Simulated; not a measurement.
# SrO (Fm-3m): lattice thermal conductivity

Aim: the lattice thermal conductivity of SrO against temperature, and which phonons carry it.

What experiment has found for this phase:
- thermal conductivity 12 W/m/K near room temperature (given in “Combining the AFLOW GIBBS and Elastic Libraries to efficiently and robustly screen thermo-mechanical properties of solids”, 2017, arXiv:1611.05714)
- thermal conductivity 12 W/m/K near room temperature (given in “Predicting the lattice thermal conductivity of solids by solving the Boltzmann transport equation: AFLOW - AAPL an automated, accurate and efficient framework”, 2017, arXiv:1611.05481)

Method: DFT LDA, scalar-relativistic, plane waves, PAW; PAW set soft_1.

The database entry behind the starting cell differs from later determinations by our own check (about 0.5 % short), so it need not match the best structure at ambient conditions.

## 1. The structure

It takes space group Fm-3m (No. 225, cubic). The conventional cell has a = 5.133 Å, b = 5.133 Å, c = 5.133 Å, α = 90.00°, β = 90.00°, γ = 90.00°. Nearest to Sr lie 6 O at 2.57 Å. Nearest to O lie 6 Sr at 2.57 Å. Farther neighbours and most contacts between anions are not listed.

## 2. Probe on a coarse mesh

Before spending time, one coarse run tells the gap and the pressure of the starting cell.

input.yaml

```yaml
crystal:
  lattice:
    - [0.0, 2.5663, 2.5663]
    - [2.5663, 0.0, 2.5663]
    - [2.5663, 2.5663, 0.0]
  atoms:
    - { symbol: Sr, position: [0.5, 0.5, 0.5] }
    - { symbol: O, position: [0.0, 0.0, 0.0] }
kpoints:
  mp_grid: { grid: [6, 6, 6] }
hamiltonian:
  xc: lda
  pseudopotentials: { kind: paw, paw: { folder: soft_1 }, xc_functional: pbe }
scf:
  occupations: { method: gaussian, width: 0.1 }
  lower_state_search: "off"
output:
  forces: true
  stress: true
  eigenvalues: true
```

Started as:

```sh
dft run input.yaml --threads 18 --pin off --max-ram 92160MiB --backend cuda --events-out ev --progress --plain --runs-dir out --max-vram 78GiB
```

Numbers of over 12 decimals in the logs are rounded to 6 here.

Output:

```text
Engine: dft, aarch64-unknown-linux-gnu
Pseudopotentials: kind: paw
Pseudopotential: Sr, paw, valence charge 10, recommended cutoff 420 eV (normal), soft_1/Sr.paw
Pseudopotential: O, paw, valence charge 6, recommended cutoff 420 eV (normal), soft_1/O.paw
Functional definition: SPW92
  exchange = slater_x
  correlation = pw_c
device memory: the entry about to start is reckoned to put 0.6 GiB on a device that reports 181.7 GiB free (of which the cap on the GPU budget leaves the run 78.0 GiB)
GPU FFT provider: cuFFT
GPU libraries: cuBLAS 13.8.1, cuFFT 12.4.0, cuSOLVER 12.3.2
GPU matrix products: emulated (plane waves: as basis.precision tells), large ones in fixed point in workspaces of 1.00 GiB
Crystal: 2 atoms, lattice volume = 33.803 Å³
Basis set: ecut = 420 eV, 645 PW (Γ)
Bands: 12, of which v1, the nominal top of the filled ones, is band 8 counted from 1 (7 counted from 0)
Symmetry: 48 space group operations
Space group: Fm-3m (ITA 225), of the structure as read, at distance tolerance 3.2e-5 Å
k-points: 16 of 216
Non-local potential: Sr, projectors of the file, l = 0: 3, l = 1: 2, l = 2: 2
Non-local potential: O, projectors of the file, l = 0: 2, l = 1: 2, l = 2: 1
PAW form: soft (Blöchl's): semilocal exchange-correlation on the pseudo side does not see the compensation charge
PAW frozen core: Sr, regenerated for the run's functional, and the local potential with it (the file was generated under x = pbe(κ = 0.804, μ = 0.219515), c = pbe(β = 0.066725))
PAW frozen core: O, regenerated for the run's functional, and the local potential with it (the file was generated under x = pbe(κ = 0.804, μ = 0.219515), c = pbe(β = 0.066725))
PAW one-centre angular grid: Sr, 110 points (default); XC on 64 Gauss nodes
PAW one-centre angular grid: O, 110 points (default); XC on 64 Gauss nodes
Initial density: superposition of atomic densities (chi_scale 0.1, normalization cell, long waves kept (reshape's long-wave potential 0.00 eV rms))
Initial wavefunctions: pseudopotential atomic-orbital guess
GPU buffer pool allocated for 15625 grid points (all kernels)
GPU transforms: local potential and band sums: pruned to the plane-wave sphere, on 25×25×25
Functional: x = slater, c = lda
SCF iter   1: F=—  HF=-4003.435312 eV  |F-HF|=—  |Δ(HF+E_count)|=         —  Δρ=9.94e-2  dr2=2.85e0  ethr=3.10e-3  ⟨swp⟩=8.1  Hψ=1462  notcnv=0
preconditioner: auto → none  [insulator: Δε(μ)=1.840 eV  Ē_g=15.828 eV  σ=0.100 eV  W_gap=1.00  n_scr=8 (ndim 8)  ℏωp=23.9 eV  f_vac=0.000  D(μ)=0.00/eV (n_scr^D=0)  ε∞_Penn≈3.3]
SCF iter   2: F=—  HF=-4002.817838 eV  |F-HF|=—  |Δ(HF+E_count)|=   6.17e-1  Δρ=1.50e-2  dr2=6.31e-2  ethr=3.10e-3  ⟨swp⟩=2.8  Hψ=502  notcnv=0
SCF iter   3: F=—  HF=-4002.828153 eV  |F-HF|=—  |Δ(HF+E_count)|=   1.03e-2  Δρ=6.22e-3  dr2=1.10e-2  ethr=3.94e-4  ⟨swp⟩=2.9  Hψ=329  notcnv=0
SCF iter   4: F=—  HF=-4002.832180 eV  |F-HF|=—  |Δ(HF+E_count)|=   4.03e-3  Δρ=9.36e-4  dr2=3.67e-4  ethr=6.89e-5  ⟨swp⟩=1.0  Hψ=192  notcnv=0
SCF iter   5: F=—  HF=-4002.832200 eV  |F-HF|=—  |Δ(HF+E_count)|=   1.99e-5  Δρ=1.47e-4  dr2=8.53e-6  ethr=2.30e-6  ⟨swp⟩=2.6  Hψ=312  notcnv=0
SCF iter   6: F=—  HF=-4002.832121 eV  |F-HF|=—  |Δ(HF+E_count)|=   7.90e-5  Δρ=4.60e-5  dr2=6.06e-7  ethr=5.33e-8  ⟨swp⟩=2.2  Hψ=273  notcnv=0
SCF iter   7: F=-4002.832121 eV  HF=-4002.832121 eV  |F-HF|=1.68e-8  |Δ(HF+E_count)|=   2.90e-7  Δρ=6.92e-6  dr2=2.05e-8  ethr=6.25e-10  ⟨swp⟩=7.0  Hψ=1103  notcnv=0
SCF 1 converged in 7 iterations: F = -4002.832121 eV  dr2 = 2.05e-8
  greatest PAW one-centre occupation: 0.986 electrons in one spin orbital (limit 2), on the Sr atom at site 0 (counted from 0), in its partial waves of l = 0
SCF converged after 7 iterations
Free energy (F): -4002.832121 eV
Harris-Foulkes:  -4002.832121 eV  (|F-HF|=1.68e-8)
Internal energy: -4002.832121 eV  (E = F + TS)
E sigma→0 (E₀):  -4002.832121 eV
Fermi energy:    9.180083 eV
--- Per-component energies (eV) ---
  E_band       = -61.066319
  E_kinetic    = 402.749610
  E_local      = -881.091723  (includes V_loc(G=0)·N_el)
  E_nonlocal   = 291.560215
  E_hartree    = 231.351956
  E_xc         = -245.905997
  E_vxc        = -248.600937  (∫ρ·V_xc dr)
  E_paw        = -2743.770781  (= ΣΔE_a)
  E_vpaw       = -88.389207  (= ΣTr[D̂ρ^β])
  E_aug_tail   = 0.000763  (compensation charges beyond the density's cutoff)
  E_ewald      = -1058.117221
  E_core_change = 0.391056  (= ΣΔE_core)
  E_smearing   = -0.000000  (= −TS)
  E_closure    = 0.000000  (closes the sum)
  Σ components = -4002.832121   (vs F -4002.832121, Δ=0.00e0)
--- Forces (eV/Å), atoms counted from 1 ---
  atom   1  Sr     0.00000000     0.00000000     0.00000000
  atom   2  O     -0.00000000    -0.00000000    -0.00000000
  max |Σ_I F_I| component: 3.79e-24 eV/Å
--- Stress (GPa, compression-positive) ---
       -3.811678       0.000000       0.000000
        0.000000      -3.811678      -0.000000
       -0.000000      -0.000000      -3.811678
  P = ⅓ Tr σ = -3.8117 GPa (-38.117 kbar)
--- Band table (eV; the first three rows and the last of 16) ---
  k-point 0: bands = [... 4 lower, -6.1246, 7.6029, 7.6029, 7.6029, 11.4511, 13.7820, 13.7820, 13.7820]
  k-point 1: bands = [... 4 lower, -5.6043, 6.8544, 7.2731, 7.2731, 12.6226, 13.5475, 14.3225, 14.3225]
  k-point 2: bands = [... 4 lower, -5.0535, 5.8028, 6.7089, 6.7089, 13.7279, 14.7502, 15.6463, 15.6463]
  k-point 15: bands = [... 4 lower, -5.6824, 6.7101, 7.1723, 7.2817, 12.1566, 15.1148, 16.1337, 18.7275]
```

Wall time 0.7 s (1 × NVIDIA GB200 with 18 threads of Arm Neoverse V2, shared host); peak memory 0.98 GiB; 1.2 s of CPU time.

Reading the cycles: dr2 is the Hartree energy of the density residual (eV), the measure of convergence; HF is the Harris–Foulkes estimate of the energy, which meets the free energy F at convergence.

A gap read on the k-mesh alone can miss the band edges.

This step gave:

* pressure: -3.812 GPa
* gap on the k-mesh: 3.154 eV
* volume per atom: 16.90 Å³/atom

The start is under -3.8 GPa at this level and looks like an insulator or semiconductor on this mesh.

## 3. Finding the static equilibrium

The vibrations must be taken about the equilibrium of this functional, not about the starting cell, so the structure is relaxed.

input.yaml, the sections that differ from step 2:

```yaml
kpoints:
  mp_grid: { grid: [8, 8, 8] }
scf:
  occupations: { method: gaussian, width: 0.02 }
  lower_state_search: "off"
relax:
  adjacent_minimum: "off"
  f_tol: 0.005
  max_steps: 80
  cell: { stress_tol: 0.05 }
# crystal, hamiltonian, output: as in step 2
```

Output:

```text
[...]
Crystal: 2 atoms, lattice volume = 33.803 Å³
Basis set: ecut = 420 eV, 645 PW (Γ)
Bands: 12, of which v1, the nominal top of the filled ones, is band 8 counted from 1 (7 counted from 0)
Symmetry: 48 space group operations
[...]
k-points: 29 of 512
[...]
SCF iter   1: F=—  HF=-4003.436444 eV  |F-HF|=—  |Δ(HF+E_count)|=         —  Δρ=9.95e-2  dr2=2.85e0  ethr=3.10e-3  ⟨swp⟩=9.3  Hψ=2776  notcnv=0
[...]
SCF iter   2: F=—  HF=-4002.818073 eV  |F-HF|=—  |Δ(HF+E_count)|=   6.18e-1  Δρ=1.51e-2  dr2=6.34e-2  ethr=3.10e-3  ⟨swp⟩=2.7  Hψ=915  notcnv=0
[...]
SCF iter   7: F=-4002.832283 eV  HF=-4002.832283 eV  |F-HF|=2.27e-8  |Δ(HF+E_count)|=   3.03e-7  Δρ=7.85e-6  dr2=2.75e-8  ethr=6.25e-10  ⟨swp⟩=6.3  Hψ=2176  notcnv=0
SCF 1 converged in 7 iterations: F = -4002.832283 eV  dr2 = 2.75e-8
[...]
relax step   1: F+E_penalty+E_count = -4002.83228254 eV  Δ(F+E_penalty+E_count) = +0.000e0 eV  max|allowed force component| = 1.304e-24 eV/Å  Δτ_max = 0.0000 Å  P = -3.812 GPa  Ω = 33.803 Å³  (7 SCF iters, dr2 threshold 1.00e-7 eV, accepted)
[...]
Crystal: 2 atoms, lattice volume = 31.205 Å³
Basis set: ecut = 420 eV, 609 PW (Γ)
[...]
iter 1 solved again at ethr=2.09e-5 eV; its pass at ethr=3.10e-3 eV (dr2=3.35e-3 eV) is discarded
[...]
SCF iter   2: F=—  HF=-4002.834876 eV  |F-HF|=—  |Δ(HF+E_count)|=   5.84e-4  Δρ=1.34e-3  dr2=3.76e-4  ethr=2.09e-5  ⟨swp⟩=2.1  Hψ=549  notcnv=0
[...]
SCF iter   6: F=-4002.834867 eV  HF=-4002.834867 eV  |F-HF|=3.64e-12  |Δ(HF+E_count)|=   1.42e-9  Δρ=4.91e-7  dr2=2.87e-11  ethr=1.36e-11  ⟨swp⟩=2.3  Hψ=1451  notcnv=0
SCF 2 converged in 6 iterations: F = -4002.834867 eV  dr2 = 2.87e-11
[...]
relax step   2: F+E_penalty+E_count = -4002.83486696 eV  Δ(F+E_penalty+E_count) = -2.584e-3 eV  max|allowed force component| = 2.251e-25 eV/Å  Δτ_max = 0.0000 Å  P = +4.768 GPa  Ω = 31.205 Å³  energy of the carried Pulay correction = +5.456e-3 eV  (6 SCF iters, dr2 threshold 2.00e-7 eV, rejected (line search))
[...]
SCF 3 converged in 6 iterations: F = -4002.850571 eV  dr2 = 3.89e-12
relax step   3: F+E_penalty+E_count = -4002.85057104 eV  Δ(F+E_penalty+E_count) = -1.829e-2 eV  max|allowed force component| = 2.726e-27 eV/Å  Δτ_max = 0.0000 Å  P = -0.276 GPa  Ω = 32.597 Å³  energy of the carried Pulay correction = +2.479e-3 eV  (6 SCF iters, accepted)
[...]
relax step   4: F+E_penalty+E_count = -4002.85083355 eV  Δ(F+E_penalty+E_count) = -2.625e-4 eV  max|allowed force component| = 3.533e-25 eV/Å  Δτ_max = 0.0000 Å  P = +0.018 GPa  Ω = 32.507 Å³  energy of the carried Pulay correction = +2.669e-3 eV  (6 SCF iters, dr2 threshold 1.90e-7 eV, accepted)
[...]
relax step   5: F+E_penalty+E_count = -4002.84856541 eV  Δ(F+E_penalty+E_count) = +2.268e-3 eV  max|allowed force component| = 1.073e-27 eV/Å  Δτ_max = 0.0000 Å  P = -0.094 GPa  Ω = 32.507 Å³  stress off target by 9.42e-2 GPa  SCF on the basis re-selected at this cell (its energy is not comparable with the rows above)  (6 SCF iters)
[...]
relax step   6: F+E_penalty+E_count = -4002.84863402 eV  Δ(F+E_penalty+E_count) = -6.860e-5 eV  max|allowed force component| = 7.916e-26 eV/Å  Δτ_max = 0.0000 Å  P = -0.002 GPa  Ω = 32.479 Å³  energy of the carried Pulay correction = +6.011e-5 eV  (7 SCF iters, dr2 threshold 2.22e-8 eV, accepted)
[...]
SCF iter   1: F=—  HF=-4002.848646 eV  |F-HF|=—  |Δ(HF+E_count)|=         —  Δρ=6.78e-7  dr2=1.43e-10  ethr=1.07e-7  ⟨swp⟩=4.2  Hψ=4081  notcnv=0
eigensolver tolerance schedule: the retry pair's looser diagonalisation over-reported the residual by 119545.24 of it (diagonalisation noise at an unbounded share of the residual, at the tolerance the schedule requests for it); recorded, not acted on — ethr = c·dr2/N_el stays at c = 1.0e-1
SCF iter   2: F=—  HF=-4002.848634 eV  |F-HF|=—  |Δ(HF+E_count)|=   1.21e-5  Δρ=5.50e-7  dr2=1.09e-10  ethr=1.00e-12  ⟨swp⟩=4.2  Hψ=1017  notcnv=0
[...]
SCF iter   8: F=-4002.848634 eV  HF=-4002.848634 eV  |F-HF|=4.55e-12  |Δ(HF+E_count)|=  9.09e-13  Δρ=2.68e-8  dr2=2.21e-13  ethr=1.00e-12  ⟨swp⟩=4.6  Hψ=1655  notcnv=0
SCF 7 converged in 8 iterations: F = -4002.848634 eV  dr2 = 2.21e-13
relax step   7: F+E_penalty+E_count = -4002.84863402 eV  Δ(F+E_penalty+E_count) = +4.093e-12 eV  max|allowed force component| = 6.153e-29 eV/Å  Δτ_max = 0.0000 Å  P = -0.003 GPa  Ω = 32.479 Å³  stress off target by 3.46e-3 GPa  SCF on the basis re-selected at this cell (its energy is not comparable with the rows above)  (8 SCF iters)
basis re-selected at this cell: Δ(F+E_penalty+E_count) = +4.093e-12 eV, ΔP = -0.001 GPa vs the last step (what re-selecting the basis moved, of the pressure what is left beyond the Pulay correction that the steps carried, after the strain that the cell walked since its last selection, with what the two solves' SCF thresholds leave and, on support functions, any second-order correction that the steps lacked; it is no  [...]
SCF converged after 8 iterations
Free energy (F): -4002.848634 eV
[...]
Internal energy: -4002.848634 eV  (E = F + TS)
E sigma→0 (E₀):  -4002.848634 eV
Fermi energy:    9.617692 eV
[...]
--- Stress (GPa, compression-positive) ---
       -0.003464      -0.000000      -0.000000
       -0.000000      -0.003464      -0.000000
        0.000000      -0.000000      -0.003464
  P = ⅓ Tr σ = -0.0035 GPa (-0.035 kbar)
--- Band table (eV; the first three rows and the last of 29) ---
  k-point 0: bands = [... 4 lower, -5.4913, 8.0558, 8.0558, 8.0558, 12.1970, 14.3207, 14.3207, 14.3207]
  k-point 1: bands = [... 4 lower, -5.1496, 7.5756, 7.8423, 7.8423, 12.9221, 14.1431, 14.6439, 14.6439]
  k-point 2: bands = [... 4 lower, -4.6550, 6.6998, 7.3848, 7.3848, 14.0888, 14.4847, 15.5277, 15.5277]
  k-point 28: bands = [... 4 lower, -4.8650, 6.8544, 7.6885, 7.6885, 14.1022, 14.1022, 17.0724, 19.6717]
--- Relaxed structure (5 steps of the walk, 4 accepted, 2 SCFs on fresh bases) ---
  F+E_penalty+E_count = -4002.84863402 eV   max|allowed force component| = 6.153e-29 eV/Å   (the final SCF, on the basis selected at the relaxed cell)
  cell:  # Å, volume = 32.4785 Å³
    - [0, 2.532341, 2.532341]
    - [2.532341, 0, 2.532341]
    - [2.532341, 2.532341, 0]
  atoms:
    - { symbol: Sr, position: [0.500000, 0.500000, 0.500000] }
    - { symbol: O, position: [0, 0, 0] }
```

Wall time 3.3 s (1 × NVIDIA GB200 with 18 threads); peak memory 0.98 GiB.

The steps of the relaxation:

```csv
step,energy less that of the first step (eV),largest force component (eV/Å),pressure (GPa),volume (Å³)
1,0.0000,0.0000,-3.81,33.80
2,-0.0026,0.0000,4.77,31.21
3,-0.0183,0.0000,-0.28,32.60
4,-0.0186,0.0000,0.02,32.51
5,-0.0163,0.0000,-0.09,32.51
6,-0.0164,0.0000,0.00,32.48
7*,-0.0164,0.0000,0.00,32.48
```

Relaxation steps marked * repeat the geometry before them on a plane-wave basis chosen anew for their cell, so energy and pressure can jump there. The log counts 2 steps on a newly chosen plane-wave basis, not all of them marked here; energy and pressure can jump at such steps. Relaxation step 2 was tried and not accepted.

Forces are held to the 48 operations that the run works with; a distortion that breaks them can't arise in this run.

```csv
"conventional cell, symmetrised",before,after,change
a (Å),5.133,5.065,-1.3 %
b (Å),5.133,5.065,-1.3 %
c (Å),5.133,5.065,-1.3 %
volume (Å³/atom),16.90,16.24,-3.9 %
```

The relaxed structure:

```xyz
2
Lattice="0.0000 2.5323 2.5323 2.5323 0.0000 2.5323 2.5323 2.5323 0.0000" Properties=species:S:1:pos:R:3 pbc="T T T"
Sr    2.5323    2.5323    2.5323
O     0.0000    0.0000    0.0000
```

Numbers from this step:

```
pressure          : -0.003464 GPa
gap on the k-mesh : 3.124 eV
volume per atom   : 16.24 Å³/atom
```

The relaxation ends with a pressure of 0.00 GPa.

## 4. Relaxing to small residual forces and stress

The relaxation is repeated with tighter thresholds on force and stress, since phonons are sensitive to what is left; a change of mesh or smearing in the input moves the cell too.

input.yaml, the sections that differ from step 3:

```yaml
crystal:
  lattice:
    - [0.0, 2.532341022, 2.532341022]
    - [2.532341022, 0.0, 2.532341022]
    - [2.532341022, 2.532341022, 0.0]
  atoms:
    - { symbol: Sr, position: [0.5, 0.5, 0.5] }
    - { symbol: O, position: [0.0, 0.0, 0.0] }
kpoints:
  mp_grid: { grid: [9, 9, 9] }
scf:
  occupations: { method: fixed }
  lower_state_search: "off"
relax:
  adjacent_minimum: "off"
  f_tol: 0.001
  max_steps: 60
  cell: { stress_tol: 0.01 }
# hamiltonian, output: as in step 3
```

Output:

```text
[...]
GPU FFT provider: cuFFT
GPU libraries: cuBLAS 13.8.1, cuFFT 12.4.0, cuSOLVER 12.3.2
[...]
Crystal: 2 atoms, lattice volume = 32.479 Å³
Basis set: ecut = 420 eV, 609 PW (Γ)
Bands: 12, of which v1, the nominal top of the filled ones, is band 8 counted from 1 (7 counted from 0)
Symmetry: 48 space group operations
[...]
k-points: 35 of 729
[...]
k-point 34: bands = [... 4 lower, -4.8649, 6.8443, 7.5704, 7.6980, 13.6264, 14.7091, 17.1202, 19.3514]
--- Relaxed structure (1 steps of the walk, 1 accepted, 1 SCFs on fresh bases) ---
[...]
cell:  # Å, volume = 32.4785 Å³
    - [0.0, 2.532341022, 2.532341022]
    - [2.532341022, 0.0, 2.532341022]
    - [2.532341022, 2.532341022, 0.0]
  atoms:
    - { symbol: Sr, position: [0.500000, 0.500000, 0.500000] }
    - { symbol: O, position: [0.0, 0.0, 0.0] }
[key lines of the parts left out:]
SCF converged after 6 iterations
Free energy (F): -4002.848641 eV
Fermi energy:    8.055780 eV
P = ⅓ Tr σ = -0.0037 GPa (-0.037 kbar)
```

Wall time 1.2 s (1 × NVIDIA GB200 with 18 threads); peak memory 0.95 GiB; 2.4 s of CPU time.

Little changed from the start: no atom moved by 0.005 Å and no cell edge by 0.1 %.

Numbers from this step:

```
pressure          : -0.003653 GPa
gap on the k-mesh : 3.184 eV
```

The residual pressure is -0.0037 GPa, small enough for phonons.

## 5. A faulty attempt

This input was changed on purpose, to see how the program answers.

input.yaml, the sections that differ from step 4:

```yaml
kpoints:
  mp_grid: { grid: [8, 8, 8] }
scf:
  occupations: { method: fixed }
  lower_state_search: "off"
  max_iter: 60
output:
  eigenvalues: true
phonons:
  supercell: [2, 2, 2]
  dielectric: false
  third_order: { supercell: [2, 2, 2], pair_cutoff: 2.682 }
  lattice_thermal_conductivity:
    qmesh: [11, 11, 11]
    temperatures: [-10, 0, 300]
    isotope_mass_variance:
      - { species: O, variance: 3.359e-05 }
      - { species: Sr, variance: 6.1e-05 }
# crystal, hamiltonian: as in step 4
# relax: removed
```

Output:

```text
Error: invalid value for `phonons.lattice_thermal_conductivity.temperatures`: every temperature must be finite and > 0; got -10 K
```

Elapsed: 0.03 s, on 18 threads; peak memory 0.035 GiB.

The program refused the input before any cycle.

The program's message: “Error: invalid value for `phonons.lattice_thermal_conductivity.temperatures`: every temperature must be finite and > 0; got -10 K”

The fault put into the input: a temperature of 0 K or below.

(Continued in part 2 of 3.)

[Logs are printed without paths, hosts, clocks, repeated set-up lines and the standing remarks that a program may print on its own settings, such as how far it seeks lower states.]

[Hosts, paths, dates, database ids (printed as entryN), source tags and the programs' standing remarks are cut or masked in the printed files.]

[A step with changed settings may run another functional than the one named; its input shows which.]
